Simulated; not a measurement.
# Optical response of ZnH2S2 (model structure), part 2 of 3

Wanted: where ZnH2S2 (model structure) starts to absorb, how strongly, and its refractive index. The structure is a model built here, which may or may not match a known phase. It was built so: All Mn replaced by Zn and O replaced by S in the P-3m1 structure of MnH2O2.

DFT, PBE, plane-wave PAW, default files, scalar-relativistic, independent-particle optical response without local fields.

So far: Starting point; Relaxation. The relaxed cell has a = 3.902, c = 6.275 Å (conventional setting).

### 3. Ground state and bands

First the ground state: is it a metal or has it a gap?

This step: DFT, PBE, plane-wave PAW, default files, scalar-relativistic, ground state.

input.yaml

```yaml
crystal:
  lattice:
    - [3.9024483996, 3.0e-09, 0.0]
    - [-1.9512242024, 3.3796194495, 0.0]
    - [0.0, 0.0, 6.2746544598]
  atoms:
    - { symbol: Zn, position: [0.0, 0.0, 0.0] }
    - { symbol: S, position: [0.6666666667, 0.3333333333, 0.8088451515] }
    - { symbol: S, position: [0.3333333333, 0.6666666667, 0.1911548485] }
    - { symbol: H, position: [0.6666666667, 0.3333333333, 0.5926165999] }
    - { symbol: H, position: [0.3333333333, 0.6666666667, 0.4073834001] }
kpoints:
  mp_grid: { grid: [7, 7, 4] }
  band_path:
    path:
      - [[0.0, 0.0, 0.0], [0.5, 0.0, 0.0], [0.33333333, 0.33333333, 0.0], [0.0, 0.0, 0.0], [0.0, 0.0, 0.5], [0.5, 0.0, 0.5], [0.33333333, 0.33333333, 0.5], [0.0, 0.0, 0.5]]
      - [[0.5, 0.0, 0.5], [0.5, 0.0, 0.0]]
      - [[0.33333333, 0.33333333, 0.0], [0.33333333, 0.33333333, 0.5]]
    npoints: 7
scf:
  occupations: { method: fermi_dirac, width: 0.05 }
  n_extra_bands: 9
hamiltonian:
  xc: pbe
  pseudopotentials: { kind: paw }
output:
  forces: true
  stress: true
  populations: true
  write_bands: true
  write_density: true
  write_potential: true
  elf: true
  volumetric_format: npy
```

Started as:

```
$ dft run input.yaml --threads 2 --pin off --max-ram 5120MiB --backend cpu --events-out ev --progress --plain --runs-dir out
```

Numbers of over 12 decimals in the logs are rounded to 6 here.

The program printed:

```text
[...]
Crystal: 5 atoms, lattice volume = 82.755 Å³
Basis set: ecut = 420 eV, 1641 PW (Γ), exchange–correlation on 54×54×90 points (8 copies of the dense FFT grid, shifted against one another)
Bands: 22, of which v1, the nominal top of the filled ones, is band 13 counted from 1 (12 counted from 0)
Symmetry: 12 space group operations
[...]
k-points: 28 of 196
[...]
SCF iter   1: F=—  HF=-5156.176881 eV  |F-HF|=—  |Δ(HF+E_count)|=         —  Δρ=1.90e-3  dr2=2.06e-3  ethr=1.77e-3  ⟨swp⟩=5.7  Hψ=3106  notcnv=0  defer=11
[...]
SCF iter   7: F=-5156.176895 eV  HF=-5156.176895 eV  |F-HF|=2.84e-8  |Δ(HF+E_count)|=   3.70e-7  Δρ=5.98e-6  dr2=2.22e-8  ethr=3.85e-10  ⟨swp⟩=13.1  Hψ=4344  notcnv=0
SCF 1 converged in 7 iterations: F = -5156.176895 eV  dr2 = 2.22e-8
[...]
NSCF: frozen V_eff on 66 k-points
SCF converged after 7 iterations
Free energy (F): -5156.176895 eV
[...]
Internal energy: -5156.176895 eV  (E = F + TS)
E sigma→0 (E₀):  -5156.176895 eV
Fermi energy:    4.286997 eV
[...]
--- Forces (eV/Å), atoms counted from 1 ---
  atom   1  Zn     0.00000000     0.00000000     0.00000000
  atom   2  S     -0.00000000     0.00000000     0.00069804
  atom   3  S      0.00000000    -0.00000000    -0.00069804
  atom   4  H      0.00000000     0.00000000     0.00045220
  atom   5  H     -0.00000000    -0.00000000    -0.00045220
  max |Σ_I F_I| component: 9.28e-18 eV/Å
--- Stress (GPa, compression-positive) ---
       -0.007742       0.000000       0.000000
       -0.000000      -0.007742       0.000000
        0.000000       0.000000       0.004670
  P = ⅓ Tr σ = -0.0036 GPa (-0.036 kbar)
--- Band table (eV; the first three rows and the last of 28) ---
  k-point 0: bands = [... 9 lower, 2.5459, 2.5459, 2.6781, 2.6781, 5.3291, 6.5103, 8.5113, 9.7504, ... 5 higher]
  k-point 1: bands = [... 9 lower, 2.5214, 2.5214, 2.7082, 2.7082, 5.8995, 6.6699, 8.3519, 9.6373, ... 5 higher]
  k-point 2: bands = [... 9 lower, 2.5032, 2.5032, 2.7321, 2.7321, 6.6913, 6.8607, 8.2621, 8.5541, ... 5 higher]
  k-point 27: bands = [... 9 lower, -1.2455, 0.9439, 1.7851, 1.9634, 7.3179, 7.5837, 7.9778, 10.3947, ... 5 higher]
--- Löwdin populations: 5 sites ---
  site symbol       q [e]
     0     Zn     10.7184
     1      S      6.6149
     2      S      6.6149
     3      H      0.8673
     4      H      0.8673
  spilling = 0.012198 (of n_electrons = 26.000000)
```

Run time: 3.6 s. Hardware: 2 threads of Arm Neoverse V1, shared host; peak memory 0.36 GiB.

Read-outs, printed or worked out from the files:

* free energy: -5156.1769 eV
* Fermi energy: 4.287 eV
* gap by band count: 2.237 eV
* electrons: 26
* symmetry operations: 12
* pressure: -0.003605 GPa
* gap on the k-mesh: 2.237 eV
* volume: 82.76 Å³
* gap on the path: 2.233 eV
* least direct gap on the path: 2.651 eV

There is a gap, 2.23 eV on the path, so no carriers' term is needed. The cell is left with a pressure of 0.0 GPa after its relaxation.

Electronic bands along the path, in eV, zero at the Fermi level; v1 is the highest filled band, c1 the lowest empty one:

| point | v4 | v3 | v2 | v1 | c1 | c2 | c3 | c4 |
| --- | --- | --- | --- | --- | --- | --- | --- | --- |
| Γ | -1.74 | -1.74 | -1.61 | -1.61 | 1.04 | 2.22 | 4.22 | 5.46 |
| 0.57 of the way | -4.19 | -2.92 | -2.90 | -1.20 | 2.40 | 3.02 | 4.47 | 5.52 |
| M | -4.22 | -3.78 | -3.38 | -1.20 | 1.80 | 3.48 | 4.57 | 5.61 |
| 0.43 of the way | -4.76 | -3.62 | -3.25 | -1.73 | 2.30 | 3.89 | 4.45 | 5.52 |
| K | -5.86 | -3.01 | -2.98 | -2.98 | 2.79 | 4.48 | 4.48 | 5.53 |
| 0.57 of the way | -3.89 | -3.33 | -1.87 | -1.67 | 2.78 | 3.15 | 3.74 | 5.73 |
| Γ | -1.74 | -1.74 | -1.61 | -1.61 | 1.04 | 2.22 | 4.22 | 5.46 |
| 0.43 of the way | -1.76 | -1.76 | -1.58 | -1.58 | 1.48 | 2.34 | 4.10 | 5.37 |
| A | -1.78 | -1.78 | -1.55 | -1.55 | 2.40 | 2.57 | 3.98 | 4.27 |
| 0.43 of the way | -3.45 | -2.57 | -2.31 | -1.31 | 2.48 | 3.60 | 3.96 | 4.33 |
| L | -3.99 | -3.52 | -3.30 | -1.35 | 1.94 | 3.13 | 3.67 | 4.96 |
| 0.43 of the way | -4.73 | -3.44 | -2.92 | -1.73 | 2.42 | 3.22 | 3.73 | 5.57 |
| H | -5.79 | -3.24 | -2.50 | -2.50 | 3.32 | 3.32 | 3.44 | 6.08 |
| 0.43 of the way | -4.40 | -3.49 | -2.04 | -1.92 | 2.62 | 3.39 | 4.15 | 4.98 |
| A | -1.78 | -1.78 | -1.55 | -1.55 | 2.40 | 2.57 | 3.98 | 4.27 |
| jump to L | -3.99 | -3.52 | -3.30 | -1.35 | 1.94 | 3.13 | 3.67 | 4.96 |
| 0.43 of the way | -4.15 | -3.55 | -3.33 | -1.29 | 1.77 | 3.41 | 4.02 | 5.35 |
| M | -4.22 | -3.78 | -3.38 | -1.20 | 1.80 | 3.48 | 4.57 | 5.61 |
| jump to K | -5.86 | -3.01 | -2.98 | -2.98 | 2.79 | 4.48 | 4.48 | 5.53 |
| 0.43 of the way | -5.83 | -3.10 | -2.80 | -2.80 | 3.03 | 3.97 | 3.97 | 5.66 |
| H | -5.79 | -3.24 | -2.50 | -2.50 | 3.32 | 3.32 | 3.44 | 6.08 |

ELF in the ac plane at fractional y = 0.333, with atoms of S and H within 0.2 Å of it. It is the smooth field of the valence electrons, not physical close to the nuclei.

Values, 22 rows by 14 columns, each cell a mean:
```
0.15 0.13 0.12 0.12 0.14 0.24 0.43 0.64 0.68 0.67 0.68 0.66 0.52 0.31
0.26 0.15 0.12 0.13 0.20 0.47 0.72 0.83 0.79 0.70 0.75 0.83 0.78 0.59
0.47 0.21 0.12 0.15 0.35 0.71 0.88 0.87 0.67 0.37 0.53 0.82 0.89 0.80
0.58 0.26 0.11 0.17 0.45 0.79 0.89 0.82 0.43 0.06 0.24 0.72 0.89 0.85
0.58 0.25 0.09 0.15 0.46 0.76 0.84 0.74 0.36 0.08 0.21 0.63 0.84 0.81
0.47 0.19 0.06 0.11 0.36 0.64 0.74 0.73 0.62 0.52 0.57 0.69 0.75 0.70
0.31 0.11 0.03 0.06 0.23 0.46 0.61 0.75 0.84 0.89 0.87 0.79 0.66 0.53
0.17 0.05 0.02 0.03 0.12 0.31 0.54 0.82 0.94 0.98 0.96 0.87 0.65 0.41
0.08 0.02 0.01 0.01 0.06 0.22 0.53 0.89 0.98 0.99 0.99 0.93 0.68 0.34
0.03 0.01 0.01 0.01 0.02 0.10 0.40 0.87 0.98 1.00 0.99 0.93 0.59 0.19
0.01 0.02 0.03 0.03 0.02 0.03 0.16 0.62 0.90 0.97 0.95 0.76 0.30 0.06
0.03 0.08 0.14 0.12 0.05 0.02 0.02 0.13 0.35 0.51 0.44 0.20 0.04 0.02
0.09 0.18 0.24 0.22 0.13 0.05 0.02 0.02 0.04 0.07 0.06 0.03 0.01 0.03
0.19 0.28 0.32 0.30 0.23 0.13 0.05 0.02 0.01 0.01 0.01 0.01 0.03 0.08
0.32 0.40 0.44 0.42 0.36 0.24 0.12 0.04 0.01 0.01 0.01 0.02 0.08 0.18
0.51 0.60 0.63 0.62 0.54 0.39 0.23 0.07 0.02 0.01 0.02 0.04 0.15 0.32
0.66 0.75 0.78 0.76 0.69 0.53 0.32 0.10 0.03 0.01 0.02 0.06 0.21 0.44
0.71 0.79 0.82 0.81 0.73 0.57 0.35 0.11 0.03 0.01 0.02 0.06 0.23 0.48
0.62 0.71 0.75 0.73 0.66 0.49 0.28 0.09 0.03 0.01 0.02 0.05 0.18 0.39
0.41 0.49 0.52 0.51 0.46 0.32 0.17 0.06 0.03 0.02 0.02 0.04 0.11 0.24
0.20 0.24 0.25 0.25 0.22 0.16 0.10 0.07 0.08 0.08 0.08 0.07 0.08 0.13
0.13 0.15 0.16 0.15 0.14 0.13 0.14 0.22 0.29 0.32 0.31 0.25 0.17 0.13
```
Atoms in or near the plane, at fractional coordinates: S at (0.67, 0.81), H at (0.67, 0.59).

Valence density in the ac plane at fractional y = 0.333, with atoms of S and H within 0.2 Å of it. It is the smooth field of the valence electrons, not physical close to the nuclei.

Ten even steps from '_' (0.0 e/Å³) to '@' (1.5 e/Å³), each cell a mean:
```
........__....::::--::::....
..________..::==++++++==--..
..______..::--****++**##==::
..________::==##++::==##++--
..________..==**++::==**++::
__________..::++**####**--..
____________..==**%%##++::..
____________..::**@@##--..__
______________::++@@##--..__
______________..::==--..____
________________......______
____________________________
____________________________
____________________________
____________________________
__......____________________
....::....__________________
..::::::....________________
..::::::....________________
....::::..__________________
..........__________________
..........________..________
```
Atoms in or near the plane, at fractional coordinates: S at (0.67, 0.81), H at (0.67, 0.59).

### 4. Spectrum

The spectrum is a sum over vertical transitions between filled and empty bands at the fixed density, so many empty bands are needed.

This step: DFT, PBE, plane-wave PAW, default files, scalar-relativistic, independent-particle optical response without local fields.

input.yaml, the sections that differ from step 3:

```yaml
kpoints:
  mp_grid: { grid: [7, 7, 4] }
scf:
  occupations: { method: fixed }
output:
  optics:
    e_range: [0, 30]
    de: 0.05
    sigma: 0.1
    nscf_kmesh: { grid: [7, 7, 4] }
    bands: auto
# crystal, hamiltonian: as in step 3
```

The program printed:

```text
[...]
Crystal: 5 atoms, lattice volume = 82.755 Å³
Basis set: ecut = 420 eV, 1641 PW (Γ)
Bands: 18, of which v1, the nominal top of the filled ones, is band 13 counted from 1 (12 counted from 0)
Symmetry: 12 space group operations
[...]
k-points: 28 of 196
[...]
SCF iter   1: F=—  HF=-5156.176619 eV  |F-HF|=—  |Δ(HF+E_count)|=         —  Δρ=1.90e-3  dr2=2.07e-3  ethr=1.77e-3  ⟨swp⟩=5.0  Hψ=2281  notcnv=0  defer=83
[...]
SCF iter  10: F=-5156.176955 eV  HF=-5156.176955 eV  |F-HF|=2.55e-11  |Δ(HF+E_count)|=  4.17e-10  Δρ=1.04e-7  dr2=9.50e-12  ethr=1.00e-12  ⟨swp⟩=6.6  Hψ=2480  notcnv=0
SCF 1 converged in 10 iterations: F = -5156.176955 eV  dr2 = 9.50e-12
[...]
output.optics: what the bands over the 65 summed would add to eps1, eps2 and the energy-loss function is held between a lower and an upper bound (7 Lanczos steps). eps1, eps2 and their loss function (loss_summed_bands) are given on every row as the summed bands alone make them. Along an axis, on a row where the two bounds hold the loss function to about 1 % of the greater of itself and 0.5 % of |1/eps|, its cell (loss_completed) is given, with the completed eps1 and eps2 that it is formed of (a cell that is left empty reads nan in the table and null in the record). The two bounds hold it so along every axis on all 601 rows up to 30.000 eV. [rest of the remark cut]
SCF converged after 10 iterations
Free energy (F): -5156.176955 eV
[...]
Internal energy: -5156.176955 eV  (E = F + TS)
E sigma→0 (E₀):  -5156.176955 eV
Fermi energy:    3.092245 eV
[...]
--- Band table (eV; the first three rows and the last of 28) ---
  k-point 0: bands = [... 9 lower, 2.5459, 2.5459, 2.6781, 2.6781, 5.3291, 6.5103, 8.5113, 9.7504, ... 1 higher]
  k-point 1: bands = [... 9 lower, 2.5214, 2.5214, 2.7082, 2.7082, 5.8995, 6.6699, 8.3519, 9.6373, ... 1 higher]
  k-point 2: bands = [... 9 lower, 2.5032, 2.5032, 2.7321, 2.7321, 6.6914, 6.8608, 8.2621, 8.5542, ... 1 higher]
  k-point 27: bands = [... 9 lower, -1.2455, 0.9439, 1.7851, 1.9634, 7.3179, 7.5838, 7.9778, 10.3947, ... 1 higher]
```

Wall time 99 s (2 threads); peak memory 0.75 GiB.

Numbers from this step:

- electronic dielectric constant ε∞, mean over x, y and z (by symmetry where fewer were run): 5.050
- absorption onset, first axis (α over 10⁴ cm⁻¹, or the direct gap if that lies higher): 2.654 eV
- main peak of Im epsilon, first axis: 5.144 eV
- centre of weight of the strongest loss peak in the window: 18.37 eV
- photocurrent from vertical transitions in a film 500 nm thick on a perfect mirror (two passes), AM1.5G, no front reflection, all carriers collected: 4.258 mA/cm²
- least direct gap on the mesh: 2.651 eV
- bands summed: 65
- spectra valid up to: 36.38 eV
- program's estimate of the k-sum error in Im epsilon: 0.05 %
- electrons in the f-sum: 16.12

The Im ε has structure finer than the step of the table below, so its rows give means over 1 eV, whole bins alone (the curve runs from 0 to 30 eV). Peaks (eV: height): E ∥ x or y 5.2: 14.2, 7.0: 6.76; E ∥ z 6.2: 9.63, 7.7: 9.81.

Im ε against photon energy; means over each step:

| photon energy (eV) | E ∥ x or y | E ∥ z |
| --- | --- | --- |
| 2 | 1.6e-4 | 0 |
| 3 | 1.04 | 0.0363 |
| 4 | 3.50 | 0.493 |
| 5 | 8.27 | 4.86 |
| 6 | 4.99 | 8.34 |
| 7 | 5.87 | 6.25 |
| 8 | 3.82 | 7.85 |
| 9 | 3.67 | 4.23 |
| 10 | 2.80 | 4.30 |
| 11 | 2.01 | 3.39 |
| 12 | 1.68 | 1.88 |
| 13 | 1.97 | 0.908 |
| 14 | 0.985 | 0.632 |
| 15 | 0.768 | 0.455 |
| 16 | 0.629 | 0.417 |
| 17 | 0.558 | 0.303 |
| 18 | 0.449 | 0.261 |
| 19 | 0.331 | 0.203 |
| 20 | 0.297 | 0.137 |
| 21 | 0.210 | 0.129 |
| 22 | 0.186 | 0.124 |
| 23 | 0.161 | 0.0885 |
| 24 | 0.137 | 0.0769 |
| 25 | 0.129 | 0.0896 |
| 26 | 0.110 | 0.0695 |
| 27 | 0.0907 | 0.0707 |
| 28 | 0.0867 | 0.0822 |
| 29 | 0.0861 | 0.0737 |

The Re ε by photon energy:

| photon energy (eV) | E ∥ x or y | E ∥ z |
| --- | --- | --- |
| 0 | 5.15 | 4.84 |
| 1 | 5.30 | 4.93 |
| 2 | 5.85 | 5.22 |
| 3 | 7.44 | 5.91 |
| 4 | 8.70 | 7.42 |
| 5 | 9.43 | 12.4 |
| 6 | 2.82 | 5.23 |
| 7 | 0.770 | 5.45 |
| 8 | -0.136 | -1.25 |
| 9 | 0.190 | -1.000 |
| 10 | -0.756 | -1.24 |
| 11 | -0.405 | -2.10 |
| 12 | -0.217 | -2.28 |
| 13 | -0.744 | -1.29 |
| 14 | -0.654 | -0.845 |
| 15 | -0.316 | -0.476 |
| 16 | -0.0362 | -0.228 |
| 17 | -0.0738 | -0.0966 |
| 18 | 0.0734 | 0.0894 |
| 19 | 0.192 | 0.123 |
| 20 | 0.252 | 0.276 |
| 21 | 0.359 | 0.374 |
| 22 | 0.426 | 0.421 |
| 23 | 0.483 | 0.482 |
| 24 | 0.527 | 0.565 |
| 25 | 0.580 | 0.589 |
| 26 | 0.609 | 0.627 |
| 27 | 0.652 | 0.673 |
| 28 | 0.687 | 0.691 |
| 29 | 0.720 | 0.723 |
| 30 | 0.735 | 0.735 |

Refractive index n and extinction k against photon energy:

| photon energy (eV) | n, E ∥ x or y | k, E ∥ x or y | n, E ∥ z | k, E ∥ z |
| --- | --- | --- | --- | --- |
| 0 | 2.27 | 0 | 2.20 | 0 |
| 1 | 2.30 | 0 | 2.22 | 0 |
| 2 | 2.42 | 0 | 2.29 | 0 |
| 3 | 2.74 | 0.213 | 2.43 | 0.00254 |
| 4 | 3.00 | 0.565 | 2.72 | 0.0789 |
| 5 | 3.37 | 1.38 | 3.58 | 0.616 |
| 6 | 2.03 | 1.15 | 2.82 | 1.64 |
| 7 | 1.95 | 1.74 | 2.60 | 1.15 |
| 8 | 1.33 | 1.38 | 1.88 | 2.18 |
| 9 | 1.45 | 1.39 | 1.32 | 1.66 |
| 10 | 1.06 | 1.37 | 1.24 | 1.66 |
| 11 | 0.928 | 1.13 | 1.02 | 1.77 |
| 12 | 0.849 | 0.969 | 0.549 | 1.61 |
| 13 | 0.904 | 1.25 | 0.391 | 1.20 |
| 14 | 0.475 | 0.938 | 0.323 | 0.974 |
| 15 | 0.509 | 0.758 | 0.306 | 0.755 |
| 16 | 0.529 | 0.562 | 0.360 | 0.598 |
| 17 | 0.472 | 0.545 | 0.334 | 0.457 |
| 18 | 0.508 | 0.430 | 0.416 | 0.289 |
| 19 | 0.538 | 0.313 | 0.420 | 0.230 |
| 20 | 0.563 | 0.253 | 0.539 | 0.119 |
| 21 | 0.622 | 0.166 | 0.620 | 0.0973 |
| 22 | 0.668 | 0.144 | 0.656 | 0.101 |
| 23 | 0.704 | 0.113 | 0.697 | 0.0635 |
| 24 | 0.732 | 0.0923 | 0.754 | 0.0497 |
| 25 | 0.766 | 0.0827 | 0.770 | 0.0616 |
| 26 | 0.784 | 0.0730 | 0.793 | 0.0456 |
| 27 | 0.809 | 0.0546 | 0.822 | 0.0433 |
| 28 | 0.830 | 0.0525 | 0.833 | 0.0587 |
| 29 | 0.850 | 0.0505 | 0.852 | 0.0434 |
| 30 | 0.858 | 0.0460 | 0.858 | 0.0407 |

The loss function −Im 1/ε at q → 0 has structure finer than the step of the table below, so its rows give means over 1 eV, whole bins alone (the curve runs from 0 to 30 eV). Peaks (eV: height): E ∥ x or y 18.6: 2.46, 19.9: 2.05; E ∥ z 17.8: 4.09, 18.8: 3.83.

Table of loss function −Im 1/ε at q → 0 by energy loss; means over each step:

| energy loss (eV) | E ∥ x or y | E ∥ z |
| --- | --- | --- |
| 2 | 3.7e-6 | 0 |
| 3 | 0.0183 | 9.2e-4 |
| 4 | 0.0412 | 0.00806 |
| 5 | 0.0824 | 0.0348 |
| 6 | 0.166 | 0.0970 |
| 7 | 0.165 | 0.118 |
| 8 | 0.263 | 0.125 |
| 9 | 0.270 | 0.228 |
| 10 | 0.340 | 0.219 |
| 11 | 0.473 | 0.223 |
| 12 | 0.587 | 0.230 |
| 13 | 0.449 | 0.362 |
| 14 | 0.773 | 0.580 |
| 15 | 1.17 | 1.09 |
| 16 | 1.57 | 1.78 |
| 17 | 1.81 | 3.00 |
| 18 | 2.15 | 3.53 |
| 19 | 2.26 | 3.38 |
| 20 | 1.88 | 1.58 |
| 21 | 1.32 | 0.866 |
| 22 | 0.867 | 0.651 |
| 23 | 0.628 | 0.374 |
| 24 | 0.456 | 0.242 |
| 25 | 0.366 | 0.252 |
| 26 | 0.289 | 0.174 |
| 27 | 0.209 | 0.153 |
| 28 | 0.182 | 0.166 |
| 29 | 0.165 | 0.140 |

Values under 1 per cm are given as 1. Table of absorption coefficient by photon energy:

| photon energy (eV) | E ∥ x or y (1/cm) | E ∥ z (1/cm) |
| --- | --- | --- |
| 0.00 | 1 | 1 |
| 1.00 | 1 | 1 |
| 2.00 | 1 | 1 |
| 3.00 | 64874 | 773 |
| 4.00 | 2.3e5 | 31989 |
| 5.00 | 7.0e5 | 3.1e5 |
| 6.00 | 7.0e5 | 1.0e6 |
| 7.00 | 1.2e6 | 8.1e5 |
| 8.00 | 1.1e6 | 1.8e6 |
| 9.00 | 1.3e6 | 1.5e6 |
| 10.00 | 1.4e6 | 1.7e6 |
| 11.00 | 1.3e6 | 2.0e6 |
| 12.00 | 1.2e6 | 2.0e6 |
| 13.00 | 1.6e6 | 1.6e6 |
| 14.00 | 1.3e6 | 1.4e6 |
| 15.00 | 1.2e6 | 1.1e6 |
| 16.00 | 9.1e5 | 9.7e5 |
| 17.00 | 9.4e5 | 7.9e5 |
| 18.00 | 7.8e5 | 5.3e5 |
| 19.00 | 6.0e5 | 4.4e5 |
| 20.00 | 5.1e5 | 2.4e5 |
| 21.00 | 3.5e5 | 2.1e5 |
| 22.00 | 3.2e5 | 2.3e5 |
| 23.00 | 2.6e5 | 1.5e5 |
| 24.00 | 2.2e5 | 1.2e5 |
| 25.00 | 2.1e5 | 1.6e5 |
| 26.00 | 1.9e5 | 1.2e5 |
| 27.00 | 1.5e5 | 1.2e5 |
| 28.00 | 1.5e5 | 1.7e5 |
| 29.00 | 1.5e5 | 1.3e5 |
| 30.00 | 1.4e5 | 1.2e5 |

Optical constants at common wavelengths, from n + ik = √ε:

| wavelength (nm) | n xy | k xy | R (%) xy | 1/α xy | n z | k z | R (%) z | 1/α z |
| --- | --- | --- | --- | --- | --- | --- | --- | --- |
| 1550 | 2.29 | 0.000 | 15.4 | over 1 mm | 2.21 | 0.000 | 14.2 | over 1 mm |
| 800 | 2.35 | 0.000 | 16.3 | over 1 mm | 2.25 | 0.000 | 14.8 | over 1 mm |
| 633 | 2.41 | 0.000 | 17.1 | over 1 mm | 2.28 | 0.000 | 15.2 | over 1 mm |
| 450 | 2.70 | 0.093 | 21.1 | 386 nm | 2.38 | 0.000 | 16.7 | 167 µm |
| 365 | 2.75 | 0.319 | 22.3 | 91 nm | 2.53 | 0.022 | 18.7 | 1.3 µm |
| 308 | 3.01 | 0.587 | 26.7 | 42 nm | 2.74 | 0.083 | 21.6 | 296 nm |
| 248 | 3.37 | 1.379 | 35.8 | 14 nm | 3.58 | 0.614 | 32.9 | 32 nm |

Rows near the edge hang on the gap, which this functional as a rule makes too small, and phonon-assisted absorption is left out.

Through 1 µm of it, D65 light comes out yellow-green (x = 0.359, y = 0.413; 69 % transmitted). A larger true gap would move the edge to shorter wavelengths and change the colour.

At 1064 nm the birefringence n(z) − n(x) is -0.086: the crystal is uniaxial negative at this level.

The f-sum over the summed bands holds 16.1 of the cell's 26 electrons outside the frozen cores, 4 of which lie in bands more than 12 eV below the Fermi level, whose transitions come at higher energies. Up to 30 eV the strength has a mean oscillator energy of 7.7 eV, well above the main peak, so higher transitions carry much of it.

(Part 2 of 3 ends here.)

[Logs are printed without paths, hosts, clocks, repeated set-up lines and the standing remarks that a program may print on its own settings, such as how far it seeks lower states.]

[Hosts, paths, dates, database ids (printed as entryN), source tags and the programs' standing remarks are cut or masked in the printed files.]
